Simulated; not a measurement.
# Calculated records

```json
{"subject": "Effective band structure of CePb3", "lattice_ang": [[4.864, 0.0, 0.0], [0.0, 4.864, 0.0], [0.0, 0.0, 4.864]], "atoms": [["Pb", 0.5, 0.5, 0.0], ["Pb", 0.5, 0.0, 0.5], ["Pb", 0.0, 0.5, 0.5], ["Ce", 0.0, 0.0, 0.0]], "method": "DFT, LDA+U, plane-wave PAW, default files, scalar-relativistic", "program": "unnamed code", "settings": "cutoff 420 eV, 8×8×8 k-mesh, Fermi-Dirac occupations, smearing width 0.05 eV, collinear spin, photon energies (21.2, 100, 1486.7, 2984.3, 5950) eV, gaussian fwhm 0.1 eV, lorentzian fwhm at zero 0.1 eV, lorentzian slope 0.05 eV per eV, sample temperature 77 K, light linear, emission gaussian fwhm 0.2 eV, DOS k mesh 10×10×10, DOS method tetrahedron, spectral half width 0.05 eV, supercell matrix ([-1, 1, 1], [1, -1, 1], [1, 1, -1]), primitive lattice ([0.0, 2.432, 2.432], [2.432, 0.0, 2.432], [2.432, 2.432, 0.0]) Å, paw, starting moments 0 0 0 1 μB", "cost": "1 run, 23 s in all on 4 threads of Intel Xeon Platinum 8559C (Emerald Rapids), shared host (the runs of this entry)", "notes": "The database entry behind the starting cell is an old determination (1935). In doubt: a part-filled 4f shell, where there is one, can sit in one of many states, so energies may not be the lowest and differences between runs may mislead; derivatives with an open 4f shell can jump between states, which bears on forces and vibrations. The run is spin-polarised, with a total moment of 1.02 μB a cell (absolute 1.05). The program’s warnings: filled band counts differ across k points, given moment on shells and open shell order search. At 1486.7 eV the valence spectrum has its highest listed peaks within 13 eV at 0.1 eV (mixed, Ce 5d leading), 1.1 eV (mixed, Ce 5d leading), 1.7 eV (mixed, Ce 5d leading), 3.0 eV (Ce 4f) and 8.5 eV (Pb 6s), and the deeper Pb 5d line at 16.9 eV is higher still (without the spin–orbit splitting that a measurement shows). Band theory can’t give the multiplets or the screened and unscreened peaks that open f shells show in photoemission, so the f part is a rough guide. Spin–orbit coupling is left out, which matters for the heavy atoms here.", "results": {"least_gap_of_the_main_run_on_its_meshes_and_path": "under 0.05 eV or none", "weight_of_the_stored_levels_near_the_edges_6_ev_each_way_at_most_held_by_levels_of_under_half_a_state": "76 %, in 18.8 levels a point", "strongest_listed_peak_within_13_ev_of_the_zero_at_1486p7_ev": "3.0 eV binding, mostly Ce 4f", "strongest_listed_peak_within_13_ev_of_the_zero_at_21p2_ev": "2.4 eV binding, mostly Pb 6p", "ce_4f_centre_of_the_filled_part": "-2.88 eV (1.1 states an atom)"}}
```

```json
{"subject": "VPt3: unfolded bands", "lattice_ang": [[3.87, 0.0, 0.0], [0.0, 3.87, 0.0], [0.0, 0.0, 3.87]], "atoms": [["Pt", 0.5, 0.5, 0.0], ["Pt", 0.5, 0.0, 0.5], ["Pt", 0.0, 0.5, 0.5], ["V", 0.0, 0.0, 0.0]], "method": "DFT, LDA, plane-wave PAW, default files, scalar-relativistic", "program": "unnamed code", "settings": "cutoff 420 eV, 10×10×10 k-mesh, Fermi-Dirac occupations, smearing width 0.05 eV, collinear spin, photon energies (21.2, 40.8, 1486.7, 8047.8) eV, gaussian fwhm 0.35 eV, lorentzian fwhm at zero 0.2 eV, lorentzian slope 0.08 eV per eV, sample temperature 300 K, light linear, emission gaussian fwhm 0.5 eV, DOS k mesh 12×12×12, DOS method tetrahedron, spectral half width 0.15 eV, supercell matrix ([-1, 1, 1], [1, -1, 1], [1, 1, -1]), primitive lattice ([0.0, 1.935, 1.935], [1.935, 0.0, 1.935], [1.935, 1.935, 0.0]) Å, paw, starting moments 0 0 0 2 μB", "cost": "1 run, 11 s in all on 4 threads of Intel Xeon Platinum 8559C (Emerald Rapids), shared host (the runs of this entry)", "notes": "The run is spin-polarised, with a total moment of 1.23 μB a cell (absolute 1.59). Spin–orbit coupling is left out, which matters for the heavy atoms here.", "results": {"least_gap_of_the_main_run_on_its_meshes_and_path": "under 0.05 eV or none", "weight_of_the_stored_levels_near_the_edges_6_ev_each_way_at_most_held_by_levels_of_under_half_a_state": "41 %, in 18.4 levels a point", "strongest_listed_peak_within_13_ev_of_the_zero_at_1486p7_ev": "3.2 eV binding, mostly Pt 5d", "strongest_listed_peak_within_13_ev_of_the_zero_at_21p2_ev": "3.2 eV binding, mostly Pt 5d", "pt_5d_centre_of_the_filled_part": "-3.93 eV (8.9 states an atom)"}}
```

[Logs are printed without paths, hosts, clocks, repeated set-up lines and the standing remarks that a program may print on its own settings, such as how far it seeks lower states.]

[Hosts, paths, dates, database ids (printed as entryN), source tags and the programs' standing remarks are cut or masked in the printed files.]

[Maps of the electrostatic potential energy from the program leave out the sawtooth potential of an applied field or a dipole correction, so their vacuum need not be flat; work functions include it.]
